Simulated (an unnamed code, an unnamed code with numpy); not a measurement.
# AcClO: doping and the phonons, part 2 of 2

Aim: how do added electrons or holes change the phonons of AcClO?

unnamed code; DFT LDA, scalar-relativistic, plane waves, PAW.

So far: The starting structure; Run at the given cell; Ground state, charge -0.24 e/cell.

The database entry behind the starting cell is an old determination (1949), so it need not match the best structure at ambient conditions.

## Step 4: Phonons, charge -0.24 e/cell

Phonons follow from the second derivative of the energy, found here by linear response.

Contents of input.yaml:

```yaml
crystal:
  lattice:
    - [4.25, 0.0, 0.0]
    - [0.0, 4.25, 0.0]
    - [0.0, 0.0, 7.08]
  atoms:
    - { symbol: Ac, position: [0.0, 0.5, 0.1761645529] }
    - { symbol: Ac, position: [0.5, 0.0, 0.8238354471] }
    - { symbol: Cl, position: [0.0, 0.5, 0.6330510233] }
    - { symbol: Cl, position: [0.5, 0.0, 0.3669489767] }
    - { symbol: O, position: [0.0, 0.0, 0.0] }
    - { symbol: O, position: [0.5, 0.5, 0.0] }
total_charge: -0.24
kpoints:
  mp_grid: { grid: [8, 8, 6] }
hamiltonian:
  xc: lda
scf:
  occupations: { method: fermi_dirac, width: 0.026 }
  n_extra_bands: 12
output:
  eigenvalues: true
phonons:
  method: dfpt
```

The run is started by

```bash
> dft run input.yaml --threads 4 --pin off --max-ram 9216MiB --backend cpu --events-out ev --progress --plain --runs-dir out
```

Numbers of over 12 decimals in the logs are rounded to 6 here.

Output:

```text
[...]
zone centre: on kpoints.mp_grid the ground state, and the responses unless they are solved on pairs of k-points, stand on 100 of the mesh's 384 k-points, reduced under 4 symmetry operations, with k and −k counted as one. Each operation leaves every solved displacement unchanged or reverses it
[...]
Crystal: 6 atoms, lattice volume = 127.883 Å³
Basis set: ecut = 590 eV, 4193 PW (Γ), exchange–correlation on 80×80×128 points (8 copies of the dense FFT grid, shifted against one another)
Bands: 47, of which v1, the nominal top of the filled ones, is band 34 counted from 1 (33 counted from 0)
Symmetry: 16 space group operations
k-points: 100 of 384 (irreducible under 4 space group operations, time reversal used)
[...]
SCF iter   1: F=—  HF=-34566.772187 eV  |F-HF|=—  |Δ(HF+E_count)|=         —  Δρ=6.92e-2  dr2=1.51e1  ethr=3.10e-3  ⟨swp⟩=15.3  Hψ=31924  notcnv=0  defer=12
[...]
SCF iter  12: F=-34562.156598 eV  HF=-34562.156598 eV  |F-HF|=3.64e-11  |Δ(HF+E_count)|=  2.18e-11  Δρ=7.45e-8  dr2=7.80e-12  ethr=1.00e-12  ⟨swp⟩=21.6  Hψ=39158  notcnv=0
SCF 1 converged in 12 iterations: F = -34562.156598 eV  dr2 = 7.80e-12
[...]
DFPT response loops at Γ: preconditioner auto → Kerker (q_TF=auto, 2.457 Å⁻¹) (partly filled bands, converged f_vac=0.009); β = 1.00, the filter's whole step (`scf.mixing.beta` (0.50) is not read by the response loops under this deck's `scf.mixing.preconditioner`; to damp them name `kerker` or `kerker_dos`, under which they read `scf.mixing.beta`, and type it under 1.00, their step now; both keys bind the ground state too); Broyden in place of MSR1
SCF converged after 12 iterations
Free energy (F): -34562.156598 eV
[...]
Internal energy: -34562.155349 eV  (E = F + TS)
E sigma→0 (E₀):  -34562.155974 eV
Entropy (-TS):   -0.001249 eV (-0.208 meV/atom)
Fermi energy:    13.931025 eV
[...]
--- Band table (eV; the first three rows and the last of 100) ---
  k-point 0: bands = [... 30 lower, 7.6276, 8.3045, 8.7043, 8.7043, 13.0633, 13.5181, 14.3783, 14.7273, ... 9 higher]
  k-point 1: bands = [... 30 lower, 7.6765, 8.1880, 8.6766, 8.6766, 13.1723, 13.7007, 14.6497, 14.7490, ... 9 higher]
  k-point 2: bands = [... 30 lower, 7.7837, 7.9333, 8.6102, 8.6102, 13.4825, 14.1591, 14.4744, 14.7978, ... 9 higher]
  k-point 99: bands = [... 30 lower, 8.2071, 8.2071, 8.5334, 8.5334, 15.2207, 15.2207, 15.3739, 15.3739, ... 9 higher]
--- Phonons (Γ-DFPT): 6 representative perturbations + reference, on 100 of 384 k-points (Σ response iterations 19) ---
  k mesh reduced under 4 symmetry operations, with k and −k counted as one. Each operation leaves every solved displacement unchanged or reverses it
  ASR residual: 8.270e-5 → 0.000e0 eV/Å²; symmetrization residual: 1.083e-5 eV/Å²
  ASR residual per site (eV/Å²): 1.36e-5 1.36e-5 6.60e-5 6.60e-5 8.27e-5 8.27e-5
  Γ frequencies (cm⁻¹): 0.00 0.00 0.00 93.35 93.35 102.92 102.92 115.45 134.11 147.16 147.16 171.42 292.15 292.15 294.03 375.55 391.24 391.24
  non-analytic LO–TO correction: not included (Born effective charges unavailable; polar crystals: no LO–TO splitting at Γ)
```

The job ended after 2.3 min (4 threads of Arm Neoverse V2, shared host; peak memory 3.2 GiB).

This step gave:

```
point group : 4/mmm
```

## Step 5: Ground state, charge -0.06 e/cell

Edit input.yaml of step 4 so:

```diff
@@ -12,3 +12,3 @@
     - { symbol: O, position: [0.5, 0.5, 0.0] }
-total_charge: -0.24
+total_charge: -0.06
 kpoints:
@@ -21,4 +21,5 @@
 output:
+  forces: true
+  stress: true
   eigenvalues: true
-phonons:
-  method: dfpt
+  populations: true
```

Output:

```text
[...]
Crystal: 6 atoms, lattice volume = 127.883 Å³
Basis set: ecut = 590 eV, 4193 PW (Γ)
Bands: 47, of which v1, the nominal top of the filled ones, is band 34 counted from 1 (33 counted from 0)
Symmetry: 16 space group operations
[...]
k-points: 60 of 384
[...]
k-point 2: bands = [... 30 lower, 7.8061, 7.9681, 8.6547, 8.6547, 13.5009, 14.1894, 14.4907, 14.8381, ... 9 higher]
  k-point 59: bands = [... 30 lower, 8.2501, 8.2501, 8.5712, 8.5712, 15.2545, 15.2545, 15.4055, 15.4055, ... 9 higher]
--- Löwdin populations: 6 sites ---
  site symbol       q [e]
     0     Ac     20.4657
     1     Ac     20.4657
     2     Cl      7.1274
     3     Cl      7.1274
     4      O      6.3928
     5      O      6.3928
  spilling = 0.001297 (of n_electrons = 68.060000)
[key lines of the parts left out:]
SCF converged after 10 iterations
Free energy (F): -34564.622010 eV
Fermi energy:    13.460995 eV
P = ⅓ Tr σ = -4.3162 GPa (-43.162 kbar)
```

The job ended after 12 s (4 threads; peak memory 0.97 GiB; 46 s of CPU time).

## Step 6: Phonons, charge -0.06 e/cell

Edit input.yaml of step 5 so:

```diff
@@ -21,5 +21,4 @@
 output:
-  forces: true
-  stress: true
   eigenvalues: true
-  populations: true
+phonons:
+  method: dfpt
```

Output:

```text
[...]
Crystal: 6 atoms, lattice volume = 127.883 Å³
Basis set: ecut = 590 eV, 4193 PW (Γ), exchange–correlation on 80×80×128 points (8 copies of the dense FFT grid, shifted against one another)
Bands: 47, of which v1, the nominal top of the filled ones, is band 34 counted from 1 (33 counted from 0)
Symmetry: 16 space group operations
k-points: 100 of 384 (irreducible under 4 space group operations, time reversal used)
[...]
k-point 2: bands = [... 30 lower, 7.8061, 7.9681, 8.6547, 8.6547, 13.5008, 14.1894, 14.4907, 14.8381, ... 9 higher]
  k-point 99: bands = [... 30 lower, 8.2501, 8.2501, 8.5712, 8.5712, 15.2545, 15.2545, 15.4055, 15.4055, ... 9 higher]
[...]
ASR residual: 1.235e-4 → 0.000e0 eV/Å²; symmetrization residual: 1.112e-5 eV/Å²
  ASR residual per site (eV/Å²): 7.03e-5 7.03e-5 4.99e-6 4.99e-6 1.24e-4 1.24e-4
[...]
[key lines of the parts left out:]
SCF converged after 14 iterations
Free energy (F): -34564.622011 eV
Fermi energy:    13.460954 eV
```

It took 2.4 min on 4 threads; peak memory 3.2 GiB; 9.3 min of CPU time.

## Step 7: Ground state, charge 0 e/cell

Edit input.yaml of step 6 so:

```diff
@@ -12,3 +12,2 @@
     - { symbol: O, position: [0.5, 0.5, 0.0] }
-total_charge: -0.06
 kpoints:
@@ -21,4 +20,5 @@
 output:
+  forces: true
+  stress: true
   eigenvalues: true
-phonons:
-  method: dfpt
+  populations: true
```

Output:

```text
[...]
Crystal: 6 atoms, lattice volume = 127.883 Å³
Basis set: ecut = 590 eV, 4193 PW (Γ)
Bands: 46, of which v1, the nominal top of the filled ones, is band 34 counted from 1 (33 counted from 0)
Symmetry: 16 space group operations
[...]
k-points: 60 of 384
[...]
k-point 2: bands = [... 30 lower, 7.8148, 7.9812, 8.6716, 8.6716, 13.5069, 14.2001, 14.4962, 14.8524, ... 8 higher]
  k-point 59: bands = [... 30 lower, 8.2665, 8.2665, 8.5852, 8.5852, 15.2668, 15.2668, 15.4165, 15.4165, ... 8 higher]
--- Löwdin populations: 6 sites ---
  site symbol       q [e]
     0     Ac     20.4408
     1     Ac     20.4408
     2     Cl      7.1273
     3     Cl      7.1273
     4      O      6.3906
     5      O      6.3906
  spilling = 0.001214 (of n_electrons = 68.000000)
[key lines of the parts left out:]
SCF converged after 9 iterations
Free energy (F): -34565.422068 eV
Fermi energy:    10.975259 eV
P = ⅓ Tr σ = -3.9720 GPa (-39.720 kbar)
```

Wall time 11 s (4 threads); peak memory 0.95 GiB; 44 s of CPU time.

At this level the gap is 4.32 eV on the k-mesh of the self-consistent run, which can miss the band edges.

## Step 8: Phonons, charge 0 e/cell

Edit input.yaml of step 7 so:

```diff
@@ -20,5 +20,4 @@
 output:
-  forces: true
-  stress: true
   eigenvalues: true
-  populations: true
+phonons:
+  method: dfpt
```

Output:

```text
[...]
Crystal: 6 atoms, lattice volume = 127.883 Å³
Basis set: ecut = 590 eV, 4193 PW (Γ), exchange–correlation on 80×80×128 points (8 copies of the dense FFT grid, shifted against one another)
Bands: 46, of which v1, the nominal top of the filled ones, is band 34 counted from 1 (33 counted from 0)
Symmetry: 16 space group operations
k-points: 100 of 384 (irreducible under 4 space group operations, time reversal used)
[...]
k-point 2: bands = [... 30 lower, 7.8148, 7.9812, 8.6716, 8.6716, 13.5069, 14.2001, 14.4962, 14.8524, ... 8 higher]
  k-point 99: bands = [... 30 lower, 8.2666, 8.2666, 8.5853, 8.5853, 15.2668, 15.2668, 15.4165, 15.4165, ... 8 higher]
[...]
ASR residual: 4.502e-5 → 0.000e0 eV/Å²; symmetrization residual: 1.005e-5 eV/Å²
  ASR residual per site (eV/Å²): 1.88e-5 1.88e-5 4.50e-5 4.50e-5 1.27e-5 1.27e-5
[...]
[key lines of the parts left out:]
SCF converged after 12 iterations
Free energy (F): -34565.422070 eV
Fermi energy:    10.975281 eV
```

It took 2.3 min on 4 threads; peak memory 3.1 GiB; 8.8 min of CPU time.

## Step 9: Self-consistent run, charge 0.06 e/cell

Edit input.yaml of step 8 so:

```diff
@@ -12,2 +12,3 @@
     - { symbol: O, position: [0.5, 0.5, 0.0] }
+total_charge: 0.06
 kpoints:
@@ -20,4 +21,5 @@
 output:
+  forces: true
+  stress: true
   eigenvalues: true
-phonons:
-  method: dfpt
+  populations: true
```

Output:

```text
[...]
Crystal: 6 atoms, lattice volume = 127.883 Å³
Basis set: ecut = 590 eV, 4193 PW (Γ)
Bands: 46, of which v1, the nominal top of the filled ones, is band 34 counted from 1 (33 counted from 0)
Symmetry: 16 space group operations
[...]
k-points: 60 of 384
[...]
k-point 2: bands = [... 30 lower, 7.8135, 7.9650, 8.6235, 8.6235, 13.5216, 14.2157, 14.5049, 14.8383, ... 8 higher]
  k-point 59: bands = [... 30 lower, 8.2370, 8.2370, 8.5317, 8.5317, 15.2611, 15.2611, 15.4106, 15.4106, ... 8 higher]
--- Löwdin populations: 6 sites ---
  site symbol       q [e]
     0     Ac     20.4269
     1     Ac     20.4269
     2     Cl      7.1206
     3     Cl      7.1206
     4      O      6.3818
     5      O      6.3818
  spilling = 0.001198 (of n_electrons = 67.940000)
[key lines of the parts left out:]
SCF converged after 10 iterations
Free energy (F): -34565.949893 eV
Fermi energy:    8.744136 eV
P = ⅓ Tr σ = -3.6029 GPa (-36.029 kbar)
```

The job ended after 12 s (4 threads; peak memory 0.96 GiB).

## Step 10: Phonons, charge 0.06 e/cell

Edit input.yaml of step 9 so:

```diff
@@ -21,5 +21,4 @@
 output:
-  forces: true
-  stress: true
   eigenvalues: true
-  populations: true
+phonons:
+  method: dfpt
```

Output:

```text
[...]
Crystal: 6 atoms, lattice volume = 127.883 Å³
Basis set: ecut = 590 eV, 4193 PW (Γ), exchange–correlation on 80×80×128 points (8 copies of the dense FFT grid, shifted against one another)
Bands: 46, of which v1, the nominal top of the filled ones, is band 34 counted from 1 (33 counted from 0)
Symmetry: 16 space group operations
k-points: 100 of 384 (irreducible under 4 space group operations, time reversal used)
[...]
k-point 2: bands = [... 30 lower, 7.8135, 7.9650, 8.6235, 8.6235, 13.5216, 14.2156, 14.5049, 14.8383, ... 8 higher]
  k-point 99: bands = [... 30 lower, 8.2370, 8.2370, 8.5316, 8.5316, 15.2611, 15.2611, 15.4106, 15.4106, ... 8 higher]
[...]
ASR residual: 4.045e-5 → 0.000e0 eV/Å²; symmetrization residual: 1.040e-5 eV/Å²
  ASR residual per site (eV/Å²): 4.05e-5 4.05e-5 2.30e-6 2.30e-6 9.44e-6 9.44e-6
[...]
[key lines of the parts left out:]
SCF converged after 14 iterations
Free energy (F): -34565.949895 eV
Fermi energy:    8.744128 eV
```

Wall time 2.4 min (4 threads); peak memory 3.1 GiB.

## Step 11: Ground state, charge 0.24 e/cell

Edit input.yaml of step 10 so:

```diff
@@ -12,3 +12,3 @@
     - { symbol: O, position: [0.5, 0.5, 0.0] }
-total_charge: 0.06
+total_charge: 0.24
 kpoints:
@@ -21,4 +21,5 @@
 output:
+  forces: true
+  stress: true
   eigenvalues: true
-phonons:
-  method: dfpt
+  populations: true
```

Output:

```text
[...]
Crystal: 6 atoms, lattice volume = 127.883 Å³
Basis set: ecut = 590 eV, 4193 PW (Γ)
Bands: 46, of which v1, the nominal top of the filled ones, is band 34 counted from 1 (33 counted from 0)
Symmetry: 16 space group operations
[...]
k-points: 60 of 384
[...]
k-point 2: bands = [... 30 lower, 7.8073, 7.9220, 8.5064, 8.5064, 13.5638, 14.2560, 14.5328, 14.8102, ... 8 higher]
  k-point 59: bands = [... 30 lower, 8.1605, 8.1605, 8.4018, 8.4018, 15.2525, 15.2525, 15.3986, 15.3986, ... 8 higher]
--- Löwdin populations: 6 sites ---
  site symbol       q [e]
     0     Ac     20.3881
     1     Ac     20.3881
     2     Cl      7.0956
     3     Cl      7.0956
     4      O      6.3574
     5      O      6.3574
  spilling = 0.001149 (of n_electrons = 67.760000)
[key lines of the parts left out:]
SCF converged after 11 iterations
Free energy (F): -34567.507100 eV
Fermi energy:    8.572235 eV
P = ⅓ Tr σ = -2.5482 GPa (-25.482 kbar)
```

Elapsed: 12 s, on 4 threads; peak memory 0.97 GiB.

## Step 12: Phonons, charge 0.24 e/cell

Edit input.yaml of step 11 so:

```diff
@@ -21,5 +21,4 @@
 output:
-  forces: true
-  stress: true
   eigenvalues: true
-  populations: true
+phonons:
+  method: dfpt
```

Output:

```text
[...]
Crystal: 6 atoms, lattice volume = 127.883 Å³
Basis set: ecut = 590 eV, 4193 PW (Γ), exchange–correlation on 80×80×128 points (8 copies of the dense FFT grid, shifted against one another)
Bands: 46, of which v1, the nominal top of the filled ones, is band 34 counted from 1 (33 counted from 0)
Symmetry: 16 space group operations
k-points: 100 of 384 (irreducible under 4 space group operations, time reversal used)
[...]
k-point 2: bands = [... 30 lower, 7.8073, 7.9220, 8.5065, 8.5065, 13.5638, 14.2559, 14.5328, 14.8102, ... 8 higher]
  k-point 99: bands = [... 30 lower, 8.1605, 8.1605, 8.4019, 8.4019, 15.2525, 15.2525, 15.3986, 15.3986, ... 8 higher]
[...]
ASR residual: 6.170e-5 → 0.000e0 eV/Å²; symmetrization residual: 6.782e-6 eV/Å²
  ASR residual per site (eV/Å²): 6.17e-5 6.17e-5 1.66e-5 1.66e-5 5.01e-5 5.01e-5
[...]
[key lines of the parts left out:]
SCF converged after 14 iterations
Free energy (F): -34567.507101 eV
Fermi energy:    8.572249 eV
```

It took 2.4 min on 4 threads; peak memory 3.2 GiB; 9.2 min of CPU time.

## Step 13: The series

This step: DFT LDA, scalar-relativistic, plane waves, PAW (unnamed code with numpy post-processing).

At the cell of the ground state; adiabatic phonons, no LO-TO term. Series, by row:

| cell charge x on a uniform background (positive: holes) (e/cell) | carriers (cm^-3) | pressure change (GPa) | gap between the band sets (eV) | Fermi level - valence top (eV) | largest force component (eV/Å) | highest Γ mode (cm⁻¹) | lowest optical Γ mode (cm⁻¹) | lowest mode off Γ (cm⁻¹) |
| --- | --- | --- | --- | --- | --- | --- | --- | --- |
| -0.24 | 1.88e21 | -1.053 | 4.358 | 5.226 | 0.3584 | 391.2 | 93.3 | - |
| -0.06 | 4.69e20 | -0.344 | 4.332 | 4.71 | 0.1074 | 422.5 | 94.4 | - |
| 0 | 0 | 0 | 4.321 | - | 7.00e-4 | 434.8 | 94.7 | - |
| 0.06 | 4.69e20 | 0.369 | 4.385 | 0.0224 | 0.1165 | 432.1 | 95.2 | - |
| 0.24 | 1.88e21 | 1.424 | 4.529 | -0.0545 | 0.4078 | 422.1 | 96.4 | - |

The frequency by cell charge x on a uniform background (positive: holes):

| cell charge x on a uniform background (positive: holes) (e/cell) | highest Γ mode (cm⁻¹) | lowest optical Γ mode (cm⁻¹) |
| --- | --- | --- |
| -0.240 | 391 | 93.3 |
| -0.060 | 422 | 94.4 |
| 0.000 | 435 | 94.7 |
| 0.060 | 432 | 95.2 |
| 0.240 | 422 | 96.4 |

## Step 14: Summary of results

```yaml
cell_charge_x_on_a_uniform_background_positive_holes_e_cell_first_and_last: -0.24 and 0.24
pressure_change_gpa_first_and_last: -1.053 and 1.424
gap_between_the_band_sets_ev_first_and_last: 4.358 and 4.529
fermi_level_valence_top_ev_first_and_last: 5.226 and -0.0545
largest_force_component_ev_a_first_and_last: 0.3584 and 0.4078
highest_gamma_mode_cm_minus1_first_and_last: 391.2 and 422.1
lowest_optical_gamma_mode_cm_minus1_first_and_last: 93.3 and 96.4
```

With electrons at 1.9e21 cm⁻³ the highest zone-centre frequency falls by 10.0 %. With holes at 1.9e21 cm⁻³ the highest zone-centre frequency falls by 2.9 %. The highest zone-centre frequency goes from 435 to 422 cm⁻¹ at the last point. Frequencies are ranked by size, not followed by pattern, so where modes cross a single mode can soften far more than these figures show. In the members of the series only the zone centre was solved for the phonons. The ions stay at the places of the neutral crystal. The added charge is neutralised by a uniform background, so no dopant atoms are present, and the pressure of such a cell depends on that convention. Spin–orbit coupling is left out, which can shift and split bands of the heavier elements.

[Launcher and loader lines and one remark on files are left out of these logs.]

[Logs are printed without paths, hosts, clocks, repeated set-up lines and the standing remarks that a program may print on its own settings, such as how far it seeks lower states.]

[Hosts, paths, dates, database ids (printed as entryN), source tags and the programs' standing remarks are cut or masked in the printed files.]
